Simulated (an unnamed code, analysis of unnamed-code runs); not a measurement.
# SnO2 (P4_2/mnm), nudged elastic band: V_O hop (2.9 Å) (q = 0), part 4 of 5

Wanted: path and barrier of a jump of O in SnO2 (P4_2/mnm) at charge 0. The case: V_O hop (2.9 Å), in a cell of 72 host atoms with 1 O taken out.

unnamed code; plane-wave PAW DFT, PBEsol; nudged elastic band between two relaxed defect structures; PAW set soft_1.

So far: The structure; Relaxation of the start point, charge 0; Relaxation of the end point, charge 0; Nudged elastic band, charge 0.

## 4. Nudged elastic band, charge 0 (continued)

Track of the atom that was set to move:

| image | x (Å) | y (Å) | z (Å) | nearest neighbour | distance (Å) |
| --- | --- | --- | --- | --- | --- |
| 0 | 3.281 | 3.321 | 3.227 | Sn | 2.068 |
| 1 | 3.165 | 3.685 | 3.45 | Sn | 2.024 |
| 2 | 3.199 | 4.043 | 3.817 | Sn | 1.967 |
| 3 | 3.295 | 4.409 | 4.193 | Sn | 1.971 |
| 4 | 3.415 | 4.846 | 4.475 | Sn | 1.999 |
| 5 | 3.571 | 5.291 | 4.689 | Sn | 2.049 |
| 6 | 3.805 | 5.656 | 4.807 | Sn | 2.063 |

The band met its tolerance of 0.04 eV/Å after 7 iterations, with image 3 on top (the start counts as 0). O12, which moves farthest between the ends, has 3 Sn at 2.07 Å nearest at the start and 2 Sn at 1.97 to 2.16 Å at the top.

## 5. Single point at the start point, PBEsol, denser k-mesh

Three single points on a mesh of more k-points (start, top, end) test the sampling. The start is shown; top and end are run alike.

This step: plane-wave PAW DFT, PBEsol; single point of a defect supercell on a structure of the PBEsol path; PAW set soft_1.

q0.start.mesh/input.yaml reads:

```yaml
crystal:
  lattice:
    - [9.53562392, 0.0, 0.0]
    - [0.0, 9.53562392, 0.0]
    - [0.0, 0.0, 9.63570775]
  atoms:
    - { symbol: Sn, position: [0.24964582, 0.25021909, 0.16657988] }
    - { symbol: Sn, position: [0.0002411, 0.00013628, -6.231e-05] }
[... 4 atom lines left out ...]
    - { symbol: Sn, position: [0.24854201, 0.24794095, 0.50002063] }
[... 1 atom line left out ...]
    - { symbol: O, position: [0.09602005, 0.40198321, 0.49994157] }
[... 2 atom lines left out ...]
    - { symbol: O, position: [0.34406148, 0.3482355, 0.33486525] }
[... 5 atom lines left out ...]
    - { symbol: O, position: [0.34385926, 0.34896015, 0.6651496] }
[... 3 atom lines left out ...]
    - { symbol: O, position: [0.40333758, 0.59801708, 0.16505758] }
[... 2 atom lines left out ...]
    - { symbol: Sn, position: [0.24979231, 0.75056598, 0.49997494] }
[... 2 atom lines left out ...]
    - { symbol: O, position: [0.15705487, 0.64952363, 0.33373597] }
[... 9 atom lines left out ...]
    - { symbol: O, position: [0.59579953, 0.40464437, 0.16928531] }
[... 5 atom lines left out ...]
    - { symbol: O, position: [0.59712363, 0.40324084, 0.49990492] }
[... 16 atom lines left out ...]
    - { symbol: Sn, position: [0.4978176, 0.50230801, 0.33488438] }
[... 2 atom lines left out ...]
    - { symbol: O, position: [0.65136643, 0.65653226, 0.33474899] }
[... 2 atom lines left out ...]
    - { symbol: Sn, position: [0.49784474, 0.50276426, 0.66485038] }
[... 3 atom lines left out ...]
    - { symbol: O, position: [0.84801369, 0.84765068, 0.66695586] }
basis:
  ecutwfc: 420
  xc_grid: 2
hamiltonian:
  xc: pbesol
  pseudopotentials: { kind: paw, paw: { folder: soft_1 }, xc_functional: pbe }
kpoints:
  mp_grid: { grid: [2, 2, 2], shift: [0.5, 0.5, 0.5] }
scf:
  occupations: { method: fixed }
  max_iter: 150
output:
  forces: true
  eigenvalues: true
checkpoint:
  write: "../q0.start.mesh.run"
  compress: false
  write_wavefunctions: false
  write_every: 100000
```

On the command line:

```sh
> dft run input.yaml --threads 4 --pin off --max-ram 8478MiB --backend cpu --events-out ev --progress --plain --runs-dir out
```

Numbers of over 12 decimals in the logs are rounded to 6 here.

The log of the run:

```text
[...]
Crystal: 71 atoms, lattice volume = 876.157 Å³
Basis set: ecut = 420 eV, 17081 PW (Γ), exchange–correlation on 128×128×144 points (8 copies of the dense FFT grid, shifted against one another)
Bands: 380, of which v1, the nominal top of the filled ones, is band 309 counted from 1 (308 counted from 0)
Symmetry: 1 space group operations
[...]
k-points: 4 of 8 (time reversal used)
[...]
SCF iter   1: F=—  HF=-169163.139731 eV  |F-HF|=—  |Δ(HF+E_count)|=         —  Δρ=6.73e-2  dr2=2.96e1  ethr=3.10e-3  ⟨swp⟩=4.0  Hψ=5782  notcnv=0  defer=274
[...]
SCF iter   3: F=—  HF=-169156.650071 eV  |F-HF|=—  |Δ(HF+E_count)|=   7.40e-1  Δρ=1.01e-2  dr2=8.56e-1  ethr=8.81e-4  ⟨swp⟩=3.0  Hψ=2508  notcnv=0  defer=186
[...]
--- Forces (eV/Å), atoms counted from 1 ---
  atom   1  Sn    -0.00296399    -0.00914175    -0.02395347
  atom   2  Sn    -0.00005122    -0.00028667     0.00081441
  [... 4 atoms left out ...]
  atom   7  Sn    -0.00059865    -0.00236938     0.02146522
  [... 1 atom left out ...]
  atom   9  O      0.00789348    -0.00296664    -0.00855754
  [... 2 atoms left out ...]
  atom  12  O     -0.00382018     0.02794116    -0.00322706
  [... 5 atoms left out ...]
  atom  18  O     -0.02244209    -0.02085595    -0.01558304
  [... 3 atoms left out ...]
  atom  22  O     -0.02222898    -0.01436526    -0.00735038
  [... 2 atoms left out ...]
  atom  25  Sn    -0.03986181     0.03679884     0.00294261
  [... 2 atoms left out ...]
  atom  28  O      0.01659306    -0.01638644     0.01659703
  [... 15 atoms left out ...]
  atom  44  O      0.02906263    -0.02961225     0.00327100
  [... 16 atoms left out ...]
  atom  61  Sn     0.01496398     0.00697582    -0.00247193
  [... 5 atoms left out ...]
  atom  67  Sn     0.00100769    -0.01910697     0.00548007
  [... 4 atoms left out ...]
  max |Σ_I F_I| component: 4.98e-6 eV/Å
--- Band table (eV) ---
[...]
[... further k-points left out ...]
[key lines of the parts left out:]
SCF converged after 12 iterations
Free energy (F): -169156.584585 eV
Fermi energy:    10.047867 eV
```

Run time: 98 s. Hardware: 4 threads of Arm Neoverse V1, shared host; peak memory 5.4 GiB; 6.4 min of CPU time.

Numbers from this step:

```yaml
free_energy: -169156.5846 eV
```

## 6. Barrier from single points, PBEsol, denser k-mesh

Analysis of the runs above: barrier from PBEsol single points on the PBEsol path; PAW set soft_1.

It gives:

| Quantity | Value |
| --- | --- |
| barrier forward | 1.786 eV |
| barrier backward | 1.786 eV |
| end less start | -4.90e-4 eV |

This gives 1.786 eV against the band's 1.805 eV (backward 1.786 against 1.846 eV). This mesh holds only the band's own point and its sign variants, so it tests the average over those and no finer sampling.

## 7. Single point at the start point, LDA

Three single points with LDA show how much the barrier depends on that choice; lattice and path are kept. The start is shown; top and end are run alike.

This step: plane-wave PAW DFT, LDA; single point of a defect supercell on a structure of the PBEsol path; PAW set soft_1.

q0.start.lda/input.yaml, as its differences from q0.start.mesh/input.yaml of step 5:

```diff
@@ -38,6 +38,6 @@
 hamiltonian:
-  xc: pbesol
+  xc: lda
   pseudopotentials: { kind: paw, paw: { folder: soft_1 }, xc_functional: pbe }
 kpoints:
-  mp_grid: { grid: [2, 2, 2], shift: [0.5, 0.5, 0.5] }
+  mp_grid: { grid: [1, 1, 1], shift: [0.25, 0.25, 0.25] }
 scf:
@@ -49,3 +49,3 @@
 checkpoint:
-  write: "../q0.start.mesh.run"
+  write: "../q0.start.lda.run"
   compress: false
```

The log of the run:

```text
[...]
Crystal: 71 atoms, lattice volume = 876.157 Å³
Basis set: ecut = 420 eV, 17081 PW (Γ), exchange–correlation on 128×128×144 points (8 copies of the dense FFT grid, shifted against one another)
Bands: 380, of which v1, the nominal top of the filled ones, is band 309 counted from 1 (308 counted from 0)
Symmetry: 1 space group operations
[...]
k-points: 1
[...]
SCF iter   1: F=—  HF=-167217.050073 eV  |F-HF|=—  |Δ(HF+E_count)|=         —  Δρ=6.52e-2  dr2=2.80e1  ethr=3.10e-3  ⟨swp⟩=4.0  Hψ=1308  notcnv=0  defer=68
[...]
SCF iter  11: F=-167209.330061 eV  HF=-167209.330061 eV  |F-HF|=4.42e-9  |Δ(HF+E_count)|=   4.20e-8  Δρ=1.73e-6  dr2=2.62e-8  ethr=1.62e-11  ⟨swp⟩=13.0  Hψ=1786  notcnv=0
SCF 1 converged in 11 iterations: F = -167209.330061 eV  dr2 = 2.62e-8
[...]
SCF converged after 11 iterations
Free energy (F): -167209.330061 eV
[...]
Internal energy: -167209.330061 eV  (E = F + TS)
E sigma→0 (E₀):  -167209.330061 eV
Fermi energy:    9.791416 eV
[...]
--- Forces (eV/Å), atoms counted from 1 ---
  atom   1  Sn    -0.00244111    -0.00515895    -0.00921666
  atom   2  Sn    -0.00370889     0.00341876     0.00079935
  [... 4 atoms left out ...]
  atom   7  Sn    -0.00785053    -0.00982520     0.00273090
  [... 1 atom left out ...]
  atom   9  O     -0.03371407     0.04096928    -0.00111832
  [... 2 atoms left out ...]
  atom  12  O     -0.04319368    -0.04905723     0.00113497
  [... 5 atoms left out ...]
  atom  18  O     -0.04174627    -0.04698251    -0.00102573
  [... 3 atoms left out ...]
  atom  22  O      0.02333397    -0.02442480    -0.00325131
  [... 2 atoms left out ...]
  atom  25  Sn    -0.19652161     0.19359836     0.00297119
  [... 2 atoms left out ...]
  atom  28  O      0.03289868     0.03787222     0.00311261
  [... 15 atoms left out ...]
  atom  44  O     -0.03282735     0.03233915     0.00254904
  [... 16 atoms left out ...]
  atom  61  Sn     0.11547018    -0.11081159    -0.18192136
  [... 5 atoms left out ...]
  atom  67  Sn     0.11861594    -0.11955417     0.18495950
  [... 4 atoms left out ...]
  max |Σ_I F_I| component: 4.42e-6 eV/Å
--- Band table (eV) ---
[...]
```

The job ended after 25 s (4 threads; peak memory 1.8 GiB; 96 s of CPU time).

Numbers from this step:

| Property | Result |
| --- | --- |
| free energy | -167209.3301 eV |

## 8. Barrier from single points, LDA

Analysis of the runs above: barrier from LDA single points on the PBEsol path; PAW set soft_1.

It gives:

```
barrier forward  : 1.735 eV
barrier backward : 1.782 eV
end less start   : -0.04713 eV
```

This gives 1.735 eV against the band's 1.805 eV.

## 9. Single point at the start point, r2SCAN

Three single points with a meta-GGA, at its higher cutoff of 500 eV, show what it does to the barrier on the path found. The start is shown; top and end are run alike.

This step: plane-wave PAW DFT, r2SCAN; single point of a defect supercell on a structure of the PBEsol path; PAW set soft_1.

q0.start.r2scan/input.yaml, as its differences from q0.start.lda/input.yaml of step 7:

```diff
@@ -35,7 +35,7 @@
 basis:
-  ecutwfc: 420
+  ecutwfc: 500
   xc_grid: 2
 hamiltonian:
-  xc: lda
-  pseudopotentials: { kind: paw, paw: { folder: soft_1 }, xc_functional: pbe }
+  xc: r2scan
+  pseudopotentials: { kind: paw, paw: { folder: soft_1 } }
 kpoints:
@@ -49,3 +49,3 @@
 checkpoint:
-  write: "../q0.start.lda.run"
+  write: "../q0.start.r2scan.run"
   compress: false
```

The log of the run:

```text
[...]
Crystal: 71 atoms, lattice volume = 876.157 Å³
Basis set: ecut = 500 eV, 22255 PW (Γ), exchange–correlation on 144×144×144 points (8 copies of the dense FFT grid, shifted against one another)
Bands: 380, of which v1, the nominal top of the filled ones, is band 309 counted from 1 (308 counted from 0)
Symmetry: 1 space group operations
[...]
k-points: 1
[...]
SCF iter   1: F=—  HF=-171662.625823 eV  |F-HF|=—  |Δ(HF+E_count)|=         —  Δρ=8.03e-2  dr2=4.54e1  dr2_τ=5.76e0  ethr=3.10e-3  ⟨swp⟩=4.0  Hψ=1287  notcnv=0  defer=68
[...]
SCF iter  10: F=-171660.214767 eV  HF=-171660.214767 eV  |F-HF|=1.75e-8  |Δ(HF+E_count)|=   1.08e-7  Δρ=2.81e-6  dr2=4.96e-8  dr2_τ=6.31e-9  ethr=1.62e-11  ⟨swp⟩=15.0  Hψ=1907  notcnv=0
SCF 1 converged in 10 iterations: F = -171660.214767 eV  dr2 = 4.96e-8
[...]
SCF converged after 10 iterations
Free energy (F): -171660.214767 eV
[...]
Internal energy: -171660.214767 eV  (E = F + TS)
E sigma→0 (E₀):  -171660.214767 eV
Fermi energy:    10.105964 eV
[...]
--- Forces (eV/Å), atoms counted from 1 ---
  atom   1  Sn     0.02970690     0.02504641     0.03137053
  atom   2  Sn     0.00634447    -0.00665493     0.00083234
  [... 4 atoms left out ...]
  atom   7  Sn     0.04505822     0.06751622     0.00769393
  [... 1 atom left out ...]
  atom   9  O     -0.00675549    -0.03253659    -0.00357112
  [... 2 atoms left out ...]
  atom  12  O     -0.02320981    -0.07589645    -0.06151641
  [... 5 atoms left out ...]
  atom  18  O     -0.02623904    -0.08928600     0.05399342
  [... 3 atoms left out ...]
  atom  22  O     -0.02386485     0.00941955    -0.07961442
  [... 2 atoms left out ...]
  atom  25  Sn     0.14832622    -0.15146460     0.00356701
  [... 2 atoms left out ...]
  atom  28  O     -0.09931451     0.00911248    -0.05301882
  [... 15 atoms left out ...]
  atom  44  O      0.16054249    -0.16113529     0.00262556
  [... 16 atoms left out ...]
  atom  61  Sn    -0.10089004     0.11071367     0.21657045
  [... 5 atoms left out ...]
  atom  67  Sn    -0.10292831     0.09724503    -0.21417738
  [... 4 atoms left out ...]
  max |Σ_I F_I| component: 2.06e-3 eV/Å
--- Band table (eV) ---
[...]
```

Wall time 37 s (4 threads); peak memory 2.4 GiB; 2.4 min of CPU time.

Numbers from this step:

```yaml
free_energy: -171660.2148 eV
```

(Continued in part 5 of 5.)

[Logs are printed without paths, hosts, clocks, repeated set-up lines and the standing remarks that a program may print on its own settings, such as how far it seeks lower states.]

[Hosts, paths, dates, database ids (printed as entryN), source tags and the programs' standing remarks are cut or masked in the printed files.]
